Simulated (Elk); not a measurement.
# BaFeO3: moments or none, part 2 of 3

Aim: find out whether BaFeO3 carries moments when they start parallel, and what they gain.

Elk 11.2.3 (patched build); PBE; all-electron APW+lo, Dirac cores, scalar-relativistic bands.

So far. Step 2 (Order 1, typed as ferro +): After 21 cycles the largest moment stands at 3.16 μB.

The database entry behind the starting cell differs from later determinations by our own check (an axis about 1.3 % long against later determinations), so it need not match the best structure at ambient conditions.

## 3. Run 2 (no spin polarisation)

A run without seeds gives the energy of the state without moments.

The input, elk.in:

```
tasks
  0

xctype
  20

epsengy
  1e-05

maxscl
  100

rgkmax
  7.0

nempty
  12

swidth
  0.003

lmaxi
  3

sppath
  './'

avec
  7.59669902100 0.00000000000 0.00000000000
  0.00000000000 7.59669902100 0.00000000000
  0.00000000000 0.00000000000 7.59669902100

atoms
  3
  'Ba.in'
  1
  0.0000000000 0.0000000000 0.0000000000   0.000000 0.000000 0.000000
  'Fe.in'
  1
  0.5000000000 0.5000000000 0.5000000000   0.000000 0.000000 0.000000
  'O.in'
  3
  0.5000000000 0.5000000000 0.0000000000   0.000000 0.000000 0.000000
  0.0000000000 0.5000000000 0.5000000000   0.000000 0.000000 0.000000
  0.5000000000 0.0000000000 0.5000000000   0.000000 0.000000 0.000000

ngridk
  6 6 6
```

On the command line:

```
OMP_NUM_THREADS=4 elk
```

Numbers of over 12 decimals in the logs are rounded to 6 here.

Output:

```text
┌─────────────────────────┐
│ Elk code version 11.2.3 │
└─────────────────────────┘

All units are atomic (Hartree, Bohr, etc.)

┌─────────────────────────────────────────────────┐
│ Ground-state run starting from atomic densities │
└─────────────────────────────────────────────────┘

Lattice vectors :
   7.596699021       0.000000000       0.000000000
   0.000000000       7.596699021       0.000000000
   0.000000000       0.000000000       7.596699021

Species : 1 (Ba)
 parameters loaded from : Ba.in
 name : barium
 nuclear charge    :   -56.00000000
 electronic charge :    56.00000000
 atomic mass :    250331.8071
 muffin-tin radius :    2.800000000
 number of radial points in muffin-tin :   1393
 inner part over the whole radius :   0.9950032293E-02
 number on inner part of muffin-tin    :    996
 approximate nuclear radius :   0.9171481901E-04
 number of mesh points to nuclear radius :    504
 atomic positions (lattice), magnetic fields (Cartesian) :
  1 :   0.00000000  0.00000000  0.00000000    0.00000000  0.00000000  0.00000000

Species : 2 (Fe)
 parameters loaded from : Fe.in
 name : iron
 nuclear charge    :   -26.00000000
 electronic charge :    26.00000000
 atomic mass :    101799.2075
 muffin-tin radius :    2.141914006
 number of radial points in muffin-tin :    993
 inner part over the whole radius :   0.9919286542E-02
 number on inner part of muffin-tin    :    698
 approximate nuclear radius :   0.7160107270E-04
 number of mesh points to nuclear radius :    334
 atomic positions (lattice), magnetic fields (Cartesian) :
  1 :   0.50000000  0.50000000  0.50000000    0.00000000  0.00000000  0.00000000

Species : 3 (O)
 parameters loaded from : O.in
 name : oxygen
 nuclear charge    :   -8.000000000
 electronic charge :    8.000000000
 atomic mass :    29165.12205
 muffin-tin radius :    1.606435505
 number of radial points in muffin-tin :    593
 inner part over the whole radius :   0.9821042156E-02
 number on inner part of muffin-tin    :    406
 approximate nuclear radius :   0.5115538663E-04
 number of mesh points to nuclear radius :    174
 atomic positions (lattice), magnetic fields (Cartesian) :
  1 :   0.50000000  0.50000000  0.00000000    0.00000000  0.00000000  0.00000000
  2 :   0.00000000  0.50000000  0.50000000    0.00000000  0.00000000  0.00000000
  3 :   0.50000000  0.00000000  0.50000000    0.00000000  0.00000000  0.00000000

Total number of atoms per unit cell :    5
Total muffin-tin volume :    185.2095994
 ratio of muffin-tin to unit cell volume :   0.4224630518

Spin treatment :
 spin-unpolarised

Number of Bravais lattice symmetries :   48
Number of crystal symmetries         :   48
Crystal has inversion symmetry
Real symmetric eigensolver will be used

k-point grid :      6     6     6
k-point offset :    0.000000000       0.000000000       0.000000000
k-point set is reduced with full crystal symmetry group
Total number of k-points :       20

Muffin-tin radius times maximum |G+k| :    7.000000000
 using average radius
Maximum |G+k| for APW functions       :    3.585617181
Maximum (1/2)|G+k|²                   :    6.428325284
Maximum |G| for potential and density :    12.00000000
Constant for pseudocharge density :    8
 order of it for each species :   15  15  15
 order of it for pair densities of each species (exact exchange by exxq0 0: 15) :   15  12   5
Radial integration step length :    1

G-vector grid sizes :     30    30    30
Number of G-vectors :    12893

Maximum angular momentum used for
 APW functions            :    8
 outer part of muffin-tin :    6
 inner part of muffin-tin :    3

Number of empty states         :     60
Total number of valence states :     88
Total number of core states    :     52

Third-order local-orbitals added for an l without core states : T
Total number of local-orbitals :     65

Exchange-correlation functional :     20     0     0
 Perdew-Burke-Ernzerhof, Phys. Rev. Lett. 77, 3865 (1996)
 gradient requirement :    1
 generalised gradient approximation (GGA)

Smearing type :    3
 Fermi-Dirac
Smearing width :   0.3000000000E-02
Effective electronic temperature (K) :    947.3250744

Mixing type :    3
 Broyden mixing, J. Phys. A: Math. Gen. 17, L317 (1984)

Kohn-Sham potential initialised from atomic data

┌──────────────────────────────┐
│ Self-consistent loop started │
└──────────────────────────────┘

┌─────────────────┐
│ Loop number : 1 │
└─────────────────┘

Energies :
 Fermi                       :     0.139647
 sum of occupied eigenvalues :     -5867.6047847837
 electron kinetic            :      10195.983042486
 core electron kinetic       :      9748.6376311516
 Coulomb                     :     -19554.941976467
 Coulomb potential           :     -15703.708232526
 nuclear-nuclear             :     -1027.0915150280
 electron-nuclear            :     -21372.849178832
 Hartree                     :      2844.9987173934
 Madelung                    :     -11703.087860204
 xc potential                :     -359.87959474414
 exchange                    :     -274.43782530191
 correlation                 :     -5.062930
 electron entropic           :    -0.60482965714383E-02
 total energy                :     -9638.4657374025

Density of states at Fermi energy :    210.9032161
 (states/Hartree/unit cell)

Estimated indirect band gap :   0.1979838037E-02
 from k-point 10 to k-point 7
Estimated direct band gap   :   0.2168200465E-02
 at k-point 7

Charges :
 core                        :    52.00000000
 valence                     :    54.00000000
 interstitial                :    6.708371360
 muffin-tins (core leakage)
  species : 1 (Ba)
   atom 1                    :    53.61799579     (  0.5191472709E-05)
  species : 2 (Fe)
   atom 1                    :    22.85978453     ( -0.2192823700E-06)
  species : 3 (O)
   atom 1                    :    7.604616107     ( -0.1720431864E-06)
   atom 2                    :    7.604616107     ( -0.1720431864E-06)
   atom 3                    :    7.604616107     ( -0.1720431864E-06)
 total in muffin-tins        :    99.29162864
 total calculated charge     :    105.9995136
 total charge                :    106.0000000
 error                       :   0.4864212189E-03

[... earlier loops left out ...]

┌──────────────────┐
│ Loop number : 18 │
└──────────────────┘

Energies :
 Fermi                       :     0.246214
 sum of occupied eigenvalues :     -5853.3874649992
 electron kinetic            :      10203.119875043
 core electron kinetic       :      9748.0828059445
 Coulomb                     :     -19561.346383979
 Coulomb potential           :     -15692.062092939
 nuclear-nuclear             :     -1027.0915150280
 electron-nuclear            :     -21396.996910108
 Hartree                     :      2862.7420411578
 Madelung                    :     -11715.315337509
 xc potential                :     -364.44524710381
 exchange                    :     -274.69114217469
 correlation                 :     -5.088298
 electron entropic           :    -0.74495297115155E-02
 total energy                :     -9638.0133989977

Density of states at Fermi energy :    269.6300602
 (states/Hartree/unit cell)

Estimated indirect band gap :   0.4157428712E-03
 from k-point 14 to k-point 10
Estimated direct band gap   :   0.4758444658E-02
 at k-point 15

Charges :
 core                        :    52.00000000
 valence                     :    54.00000000
 interstitial                :    6.772078416
 muffin-tins (core leakage)
  species : 1 (Ba)
   atom 1                    :    53.75060734     (  0.5066762562E-05)
  species : 2 (Fe)
   atom 1                    :    24.24725608     ( -0.2192834661E-06)
  species : 3 (O)
   atom 1                    :    7.076686053     ( -0.1697789580E-06)
   atom 2                    :    7.076686053     ( -0.1697789580E-06)
   atom 3                    :    7.076686053     ( -0.1697789580E-06)
 total in muffin-tins        :    99.22792158
 total calculated charge     :    105.9997280
 total charge                :    106.0000000
 error                       :   0.2720008848E-03

┌──────────────────────────────┐
│ Self-consistent loop stopped │
└──────────────────────────────┘

Wrote STATE.OUT
```

Elapsed: 15 s, on 4 threads of Arm Neoverse V2, shared host; peak memory 0.19 GiB; 51 s of CPU time.

This step gave:

- density of states at the Fermi level: 9.909 states/eV/cell
- final state: non-magnetic (no spin polarisation)

It lies 1099 meV a seeded atom over the first start.

## 4. An attempt with other settings

A slip in the input shows what the program catches and what it lets pass.

The input, elk.in:

```
tasks
  0

xctype
  20

reducebf
  0.6

epsengy
  1e-05

maxscl
  100

rgkmax
  7.0

nempty
  12

swidth
  0.003

lmaxi
  3

spinpol
  .true.

mixtype
  0

beta0
  1.5

sppath
  './'

avec
  7.59669902100 0.00000000000 0.00000000000
  0.00000000000 7.59669902100 0.00000000000
  0.00000000000 0.00000000000 7.59669902100

atoms
  3
  'Ba.in'
  1
  0.0000000000 0.0000000000 0.0000000000   0.000000 0.000000 0.000000
  'Fe.in'
  1
  0.5000000000 0.5000000000 0.5000000000   0.000000 0.000000 -0.300000
  'O.in'
  3
  0.5000000000 0.5000000000 0.0000000000   0.000000 0.000000 0.000000
  0.0000000000 0.5000000000 0.5000000000   0.000000 0.000000 0.000000
  0.5000000000 0.0000000000 0.5000000000   0.000000 0.000000 0.000000

ngridk
  6 6 6
```

On the command line:

```
OMP_NUM_THREADS=4 elk
```

Output:

```text
Warning(linengy): could not find 3 linearisation energies in s.c. loop 3
Warning(linengy): could not find 5 linearisation energies in s.c. loop 4
Warning(linengy): could not find 3 linearisation energies in s.c. loop 5
Warning(rhonorm): total charge density incorrect for s.c. loop 5
 Calculated :    105.7368085
 Required   :    106.0000000
Warning(linengy): could not find 5 linearisation energies in s.c. loop 6
Warning(linengy): could not find 3 linearisation energies in s.c. loop 7
Warning(rhonorm): total charge density incorrect for s.c. loop 7
 Calculated :    105.7141884
 Required   :    106.0000000
Warning(linengy): could not find 7 linearisation energies in s.c. loop 8
Warning(occupy): minimum eigenvalue less than minimum linearisation energy :   -7.016176052      -5.434400000
 for s.c. loop 8
Warning(rhonorm): total charge density incorrect for s.c. loop 8
 Calculated :    99.88642544
 Required   :    106.0000000
Warning(linengy): could not find 2 linearisation energies in s.c. loop 9
Warning(linengy): could not find 5 linearisation energies in s.c. loop 10
Warning(rhonorm): total charge density incorrect for s.c. loop 10
 Calculated :    100.0456566
 Required   :    106.0000000
Warning(linengy): could not find 4 linearisation energies in s.c. loop 11
Warning(linengy): could not find 7 linearisation energies in s.c. loop 12
Warning(occupy): minimum eigenvalue less than minimum linearisation energy :   -7.799457001      -5.434400000
 for s.c. loop 12
Warning(linengy): could not find 5 linearisation energies in s.c. loop 13
Warning(occupy): minimum eigenvalue less than minimum linearisation energy :   -5.912613059      -5.434400000
 for s.c. loop 13
Warning(rhonorm): total charge density incorrect for s.c. loop 13
 Calculated :    105.3217832
 Required   :    106.0000000
Warning(linengy): could not find 6 linearisation energies in s.c. loop 14
Warning(occupy): minimum eigenvalue less than minimum linearisation energy :   -6.126539809      -5.434400000
 for s.c. loop 14
Warning(linengy): could not find 3 linearisation energies in s.c. loop 15
Warning(occupy): minimum eigenvalue less than minimum linearisation energy :   -65.76290166      -5.434400000
 for s.c. loop 15
Warning(rhonorm): total charge density incorrect for s.c. loop 15
 Calculated :    105.0066738
 Required   :    106.0000000
Warning(linengy): could not find 4 linearisation energies in s.c. loop 16
Warning(linengy): could not find 6 linearisation energies in s.c. loop 17
Warning(occupy): minimum eigenvalue less than minimum linearisation energy :   -65.00538068      -5.434400000
 for s.c. loop 17
Warning(occupy): not enough empty states for s.c. loop 17
Warning(rhonorm): total charge density incorrect for s.c. loop 17
 Calculated :    59.99367567
 Required   :    106.0000000
Warning(linengy): could not find 6 linearisation energies in s.c. loop 18
[...]
for s.c. loop 28
Warning(rhonorm): total charge density incorrect for s.c. loop 28
 Calculated :    97.80900470
 Required   :    106.0000000

--- INFO.OUT ---
┌─────────────────────────┐
│ Elk code version 11.2.3 │
└─────────────────────────┘

All units are atomic (Hartree, Bohr, etc.)

┌─────────────────────────────────────────────────┐
│ Ground-state run starting from atomic densities │
└─────────────────────────────────────────────────┘

Lattice vectors :
   7.596699021       0.000000000       0.000000000
   0.000000000       7.596699021       0.000000000
   0.000000000       0.000000000       7.596699021

Species : 1 (Ba)
 muffin-tin radius :    2.800000000
 atomic positions (lattice), magnetic fields (Cartesian) :
  1 :   0.00000000  0.00000000  0.00000000    0.00000000  0.00000000  0.00000000

Species : 2 (Fe)
 muffin-tin radius :    2.141914006
 atomic positions (lattice), magnetic fields (Cartesian) :
  1 :   0.50000000  0.50000000  0.50000000    0.00000000  0.00000000 -0.30000000

Species : 3 (O)
 muffin-tin radius :    1.606435505
 atomic positions (lattice), magnetic fields (Cartesian) :
  1 :   0.50000000  0.50000000  0.00000000    0.00000000  0.00000000  0.00000000
  2 :   0.00000000  0.50000000  0.50000000    0.00000000  0.00000000  0.00000000
  3 :   0.50000000  0.00000000  0.50000000    0.00000000  0.00000000  0.00000000

Total number of atoms per unit cell :    5
Total muffin-tin volume :    185.2095994
 ratio of muffin-tin to unit cell volume :   0.4224630518

Spin treatment :
 spin-polarised
 global magnetic field (Cartesian) :    0.000000000       0.000000000       0.000000000
 collinear magnetisation in z-direction

Number of Bravais lattice symmetries :   48
Number of crystal symmetries         :   48
Crystal has inversion symmetry
Real symmetric eigensolver will be used

k-point grid :      6     6     6
k-point offset :    0.000000000       0.000000000       0.000000000
k-point set is reduced with full crystal symmetry group
Total number of k-points :       20

Muffin-tin radius times maximum |G+k| :    7.000000000
 using average radius
Maximum |G+k| for APW functions       :    3.585617181
Maximum (1/2)|G+k|²                   :    6.428325284
Maximum |G| for potential and density :    12.00000000
Constant for pseudocharge density :    8
 order of it for each species :   15  15  15
 order of it for pair densities of each species (exact exchange by exxq0 0: 15) :   15  12   5
Radial integration step length :    1

G-vector grid sizes :     30    30    30
Number of G-vectors :    12893

Maximum angular momentum used for
 APW functions            :    8
 outer part of muffin-tin :    6

Number of empty states         :     60
Total number of valence states :    176
Total number of core states    :     52

Third-order local-orbitals added for an l without core states : T
Total number of local-orbitals :     65

Exchange-correlation functional :     20     0     0
 Perdew-Burke-Ernzerhof, Phys. Rev. Lett. 77, 3865 (1996)
 gradient requirement :    1
 generalised gradient approximation (GGA)

Smearing type :    3
 Fermi-Dirac
Smearing width :   0.3000000000E-02
Effective electronic temperature (K) :    947.3250744

Mixing type :    0
 Linear mixing

Kohn-Sham potential initialised from atomic data

┌──────────────────────────────┐
│ Self-consistent loop started │
└──────────────────────────────┘

[... earlier loops left out ...]

┌──────────────────┐
│ Loop number : 54 │
└──────────────────┘

[key lines of the parts left out:]
total energy                :     -21912.995944952
```

Run time: 5 min. Hardware: 4 threads; peak memory 0.52 GiB.

The run was cut off at its time limit.

The fault put into the input: linear mixing far too strong.

After 53 loops the RMS change of the potential stands at 8e+01 Ha, and it does not fall steadily.

Taking so much of each cycle's output makes the cycles overshoot; a small step or a mixer with history is the cure.

## 5. Energies of the orders

These are free energies at a smearing of 0.0816 eV, so its entropy term is in the differences. They are divided by the number of seeded atoms, so that cells of unlike size compare.

Orders:

```csv
start,final state,typed order kept,energy over the lowest (meV a seeded atom),largest sphere moment (μB),net moment (μB a primitive cell),DOS at the Fermi level (states/eV a primitive cell),mesh matched,CPU time (s)
ferro +,ferromagnetic,yes,0,3.163,3.851,1.269,yes,488.2
no spin polarisation,non-magnetic,-,1099,0,0,9.909,yes,50.71
```

(Continued in part 3 of 3.)

[Logs and program files are shortened in this print: banners, set-up blocks, solver, clock and traceback lines can be left out without a mark of their own.]

[Logs are printed without paths, hosts, clocks, repeated set-up lines and the standing remarks that a program may print on its own settings, such as how far it seeks lower states.]

[Hosts, paths, dates, database ids (printed as entryN), source tags and the programs' standing remarks are cut or masked in the printed files.]

[Where a cell is said to come from a database of computed structures, the database is the Materials Project.]
